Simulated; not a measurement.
# F_O (0) in a 54-atom cell of MgO (Fm-3m), part 2 of 2

Wanted: the geometry of F_O at charge 0 in MgO (Fm-3m), and the states that it brings. We take a cell of 54 host atoms with 1 O taken out and 1 F put in.

Plane-wave PAW DFT, r2SCAN; relaxation and single points of a defect supercell.

So far: Starting point; Relaxing the atoms, r2SCAN.

### Step 3. Single point on the relaxed structure

Level of this step: plane-wave PAW DFT, r2SCAN; single point of a neutral defect supercell on the structure relaxed with r2SCAN; PAW set soft_1.

The relaxed structure is kept and the sampling changed to a 2×2×2 shifted mesh. This run also reports how far each state near the gap is spread, and the spin density at the nuclei.

The sampling is now a 2×2×2 shifted mesh.

Input file q0_M1.point/input.yaml:

```yaml
crystal:
  checkpoint: "../q0_M1.relax.run"
  host: checkpoint
basis:
  ecutwfc: 500
  xc_grid: 2
hamiltonian:
  xc: r2scan
  pseudopotentials: { kind: paw, paw: { folder: soft_1 } }
kpoints:
  mp_grid: { grid: [2, 2, 2], shift: [0.5, 0.5, 0.5] }
magnetization:
  spin_polarized: true
  initial_magnetization: 1
  spin_locking: { lock_magnetization: hard }
scf:
  occupations: { method: fermi_dirac, width: 0.01 }
  max_iter: 60
output:
  forces: true
  eigenvalues: true
  charged_corrections:
    epsilon: 3.24
    static_epsilon: 10.37
    defect_position: [0.5, 0.5, 0.5]
  eigenstates: { localisation: true }
  populations: true
  efg: {}
checkpoint:
  read: "../q0_M1.relax.run"
  write: "../q0_M1.point.run"
  compress: false
  write_wavefunctions: false
  write_every: 100000
```

Launch:

```
dft run input.yaml --threads 4 --pin off --max-ram 7536MiB --backend cpu --events-out ev --progress --plain --runs-dir out
```

Numbers of over 12 decimals in the logs are rounded to 6 here.

Log:

```text
[...]
crystal.checkpoint: the structure is that of <dir>, a `relax` run, at its step 5: its result, under r2scan at a charge of 0 e; 54 atoms read, 0 with a starting moment; crystal.structure_sha256 for this input is
[...]
Crystal: 54 atoms, lattice volume = 502.776 Å³
Basis set: ecut = 500 eV, 12675 PW (Γ), exchange–correlation on 144×144×144 points (8 copies of the dense FFT grid, shifted against one another)
Bands: 271, of which v1, the nominal top of the filled ones, is band 217 counted from 1 (216 counted from 0)
Symmetry: 1 space group operations
[...]
k-points: 4 of 8 (time reversal used)
[...]
Stability of the state it starts from, as read at its close in the collinear treatment: not read, because the mixer in use, unlike msr1, does not test its closes by its own steps (another_mixer); its run was given moments
Starting moments: Σ|m| = 1 μB on 54 of 54 sites; this step starts from the density that it was given
[...]
SCF iter  10: F=-67691.924953 eV  HF=-67691.924953 eV  |F-HF|=1.51e-9  |Δ(HF+E_count)|=   2.28e-8  Δρ=1.21e-6 (↑1.21e-6 ↓1.13e-6)  dr2=2.06e-8  dr2_τ=3.20e-10  dr2_m=2.69e-10  M=1.000 μB ∫|m|=1.017 μB  ethr=1.97e-11  ⟨swp⟩=3.0  Hψ=5171  notcnv=0
SCF 1 converged in 10 iterations: F = -67691.924953 eV  dr2 = 2.06e-8
[...]
this state was not tested for a lower state beside it, because the mixer in use, unlike msr1, does not test its closes by its own steps (another_mixer; see scf.mixing.algorithm and scf.lower_state_search)
SCF converged after 10 iterations
Magnetization: 1.0000 μB (217.0000 up, 216.0000 down)
Absolute magnetization: 1.0168 μB (∫|ρ↑−ρ↓|, with the PAW one-centre terms)
[...]
Per-site moments (μB) at R_I (Å): [(0.00256671, 0.862258), (0.00953809, 0.866843), (0.0040712, 0.866888), [... 51 left out ...]
Free energy (F): -67691.924953 eV
[...]
Internal energy: -67691.924953 eV  (E = F + TS)
E sigma→0 (E₀):  -67691.924953 eV
Fermi energy:    14.041682 (↑ 14.785412, ↓ 10.645275) eV
[...]
--- Forces (eV/Å), atoms counted from 1 ---
  atom   1  Mg    -0.00090318     0.00030531     0.00128887
  atom   2  O     -0.00634998    -0.00741098    -0.00547521
  [... 19 atoms left out ...]
  atom  22  O     -0.06733969     0.01065869    -0.06778003
  [... 3 atoms left out ...]
  atom  26  O     -0.06938078    -0.06967588     0.01092666
  [... 1 atom left out ...]
  atom  28  F      0.00010606    -0.00000499     0.00005617
  atom  29  Mg    -0.00684674    -0.00783108     0.09925893
  [... 3 atoms left out ...]
  atom  33  Mg    -0.00623041     0.09943438    -0.00859035
  [... 1 atom left out ...]
  atom  35  Mg    -0.09818298     0.00784240     0.00934990
  [... 8 atoms left out ...]
  atom  44  O     -0.08709608     0.00129049     0.08738689
  atom  45  Mg     0.09838221    -0.00737300    -0.00668283
  [... 1 atom left out ...]
  atom  47  Mg     0.00983752    -0.09828678     0.00838838
  [... 3 atoms left out ...]
  atom  51  Mg     0.00862029     0.00818008    -0.09906447
  [... 3 atoms left out ...]
  max |Σ_I F_I| component: 3.00e-2 eV/Å
--- PAW observables at the nuclei: V_zz in 10²¹ V/m², potentials from the cell's mean, atoms counted from 1 ---
  [... 42 lines on atoms farther from the defect left out ...]
  atom  22  O  V_zz =    -0.498663   η = 0.5762   by run symmetry: allowed
            electrostatic potential = -624.380089 V   contact ρ = 2154.199585 e/Å³   contact ρ_s (e/Å³): all electrons +1.029888, valence +0.998857
  [... 6 lines on atoms farther from the defect left out ...]
  atom  26  O  V_zz =    -0.499433   η = 0.5780   by run symmetry: allowed
[...]
atom  28  F  V_zz =    +0.026002   η = 0.0932   by run symmetry: allowed
[...]
atom  29  Mg V_zz =    +1.069742   η = 0.0136   by run symmetry: allowed
[...]
atom  33  Mg V_zz =    +1.071476   η = 0.0129   by run symmetry: allowed
[...]
atom  35  Mg V_zz =    +1.070209   η = 0.0129   by run symmetry: allowed
[...]
atom  44  O  V_zz =    -0.473744   η = 0.2679   by run symmetry: allowed
[...]
atom  45  Mg V_zz =    +1.070843   η = 0.0134   by run symmetry: allowed
[...]
atom  47  Mg V_zz =    +1.068765   η = 0.0128   by run symmetry: allowed
[...]
atom  51  Mg V_zz =    +1.070574   η = 0.0136   by run symmetry: allowed
[...]
--- Band table (eV; the first three rows and the last of 8) ---
[...]
[... further k-points left out ...]
--- Löwdin populations: 54 sites ---
  site symbol       q [e]    m [muB]
     0     Mg      8.4378     0.0075
     1      O      7.4296     0.0117
  [... 19 atoms left out ...]
    21      O      7.4303     0.0169
  [... 3 atoms left out ...]
    25      O      7.4303     0.0169
  [... 1 atom left out ...]
    27      F      7.7669     0.0120
    28     Mg      8.4719     0.0457
  [... 3 atoms left out ...]
    32     Mg      8.4719     0.0457
  [... 1 atom left out ...]
    34     Mg      8.4718     0.0457
  [... 8 atoms left out ...]
    43      O      7.4303     0.0171
    44     Mg      8.4719     0.0457
  [... 1 atom left out ...]
    46     Mg      8.4719     0.0457
  [... 3 atoms left out ...]
    50     Mg      8.4719     0.0457
  [... 3 atoms left out ...]
  spilling = 0.008570 (of n_electrons = 433.000000)
```

Run time: 2.6 min. Hardware: 4 threads of Arm Neoverse V1, shared host; peak memory 3.9 GiB.

The column dr2 measures how far the density is from self-consistency, as an energy; F and HF (Harris–Foulkes) agree once it is small.

Under r2SCAN at a 2×2×2 shifted mesh the largest force component on this structure is 0.10 eV/Å.

States next to the filling edge at the first k-point, on the run's own zero (eigenstates.tsv). The participation number counts the atoms that a state is spread over, of 54; bands count from 0.

```
spin  band  energy (eV)  occupation  participation  largest share on  share
down   210        7.179        1.00           24.1               O16   0.06
down   211        7.235        1.00           29.8               O54   0.05
down   212        7.348        1.00           27.1               O54   0.06
down   213        7.349        1.00           27.1               O54   0.06
down   214        7.629        1.00           28.4               O36   0.05
down   215        7.629        1.00           28.4               O48   0.05
down   216       13.655        0.00           50.6               F28   0.05
down   217       15.546        0.00           42.2               F28   0.08
down   218       16.072        0.00           42.5               F28   0.08
down   219       16.448        0.00           50.9               O26   0.03
down   220       16.448        0.00           50.9               O40   0.03
  up   211        7.210        1.00           29.5               O54   0.05
  up   212        7.320        1.00           27.2               O54   0.05
  up   213        7.320        1.00           27.2               O16   0.06
  up   214        7.601        1.00           28.3               O36   0.05
  up   215        7.601        1.00           28.3               O52   0.05
  up   216       13.541        1.00           48.7               F28   0.05
  up   217       15.416        0.00           38.1               F28   0.09
  up   218       15.950        0.00           45.5               F28   0.07
  up   219       16.365        0.00           50.6               O26   0.03
  up   220       16.365        0.00           50.6               O40   0.03
  up   221       16.452        0.00           51.7                O2   0.03
```

Löwdin populations of the atoms near the centre, and their excess over far atoms of the same element, which can also hold differences between inequivalent host sites (the log counts sites from 0):

```
atom  distance from the centre (Å)  electrons  excess
 F28                          0.01      7.767       -
Mg45                          2.19      8.472   0.022
Mg33                          2.20      8.472   0.022
Mg29                          2.20      8.472   0.022
Mg51                          2.20      8.472   0.022
Mg47                          2.20      8.472   0.022
Mg35                          2.20      8.472   0.022
 O26                          2.95      7.430  -0.002
```

The atoms' spheres hold 0.44 of the 1 μB, none over 0.03 μB.

Contact couplings A = (2/3) μ0 ge μB gN μN ρs / (2S h), for each element's most abundant magnetic isotope:

```
atom  isotope  distance from the centre (Å)  contact spin density (e/Å³)  A (MHz)
 F28      19F                          0.01                         3.13   1950.5
 O26      17O                          2.95                         1.03    -92.6
 O30      17O                          2.96                         1.03    -92.5
 O10      17O                          2.95                         1.03    -92.5
 O22      17O                          2.95                         1.03    -92.5
 O46      17O                          2.96                         1.03    -92.5
 O34      17O                          2.96                         1.03    -92.5
 O44      17O                          2.95                        0.932    -83.7
 O24      17O                          2.96                        0.932    -83.7
 O12      17O                          2.96                        0.932    -83.7
```

From the caveats of place-levels on the r2SCAN run of this state at a 2×2×2 shifted mesh, each cut to its opening words:

- charge 0 (1 μB): a band-filling correction moves a carrier to the host's band edge, which changes its energy by -0.580 eV
- charge 0 (1 μB): its alignment with the host at atomic sites is doubtful: the cell is too small to show whether the defect's potential has decayed: take a larger one
- charge 0 (1 μB): its moments are held at its close (magnetization.spin_locking), by a field of 0.387 eV a Bohr magneton, and its energy and levels are of the state that this [...]
- charge 0 (1 μB): flagged: stability check not made

### Step 4. Results

| Item | Value |
| --- | --- |
| charge | 0 |
| total moment | 1.00 μB, locked in the input |
| energy gained in the first finished relaxation of this state as set up | 1.17 eV, from the randomly displaced start |
| largest displacement from the ideal sites | 0.09 Å |
| neighbours of F28 | Mg 2.20, Mg 2.20, Mg 2.20, Mg 2.20, Mg 2.20, Mg 2.20 Å |
| move of F28 off its site | 0.00 Å |
| states at the filling edge | highest filled above lowest empty |

What this shows: At charge 0 the cell relaxes by 1.17 eV from its start (a figure that depends in part on that start) in its first finished relaxation; after the last one (r2SCAN) atoms stand up to 0.09 Å from the ideal sites. place-levels (r2SCAN) holds charge 0 at 1 μB, and puts (+1/0) at 5.72 eV (with band filling) (no change of the lowest state) and (0/−1) at 5.68 eV (with band filling) (no change of the lowest state) above the valence top, with a gap of 5.68 eV. The energy fell by 1.165 eV from the randomly displaced start; against the sites as typed, Mg29 ends farthest off, by 0.09 Å, once the mean shift is taken out. Under r2SCAN at a 2×2×2 shifted mesh, the highest filled level lies above the lowest empty one, over k-points or spin channels, under a smearing of 0.01 eV. Under r2SCAN at a 2×2×2 shifted mesh, the place-levels run that reads this state adds a band-filling term of -0.58 eV, which it does where it finds carriers beyond a band edge of the host. Under r2SCAN the spin or a carrier reads as spread out; as far as it is, those hyperfine couplings shrink as the cell grows and aren't those of a centre alone. Keep in mind: the images are only 8.9 Å apart; r2SCAN makes the gap too small and tends to spread out bound carriers.

[Logs are printed without paths, hosts, clocks, repeated set-up lines and the standing remarks that a program may print on its own settings, such as how far it seeks lower states.]

[Hosts, paths, dates, database ids (printed as entryN), source tags and the programs' standing remarks are cut or masked in the printed files.]

[A defect's name tells the site on which it was built; relaxed atoms can leave that site.]

[For some hosts the program warned that the k-mesh of the response run may be too coarse for force constants and the static dielectric constant; such warnings are not shown here.]
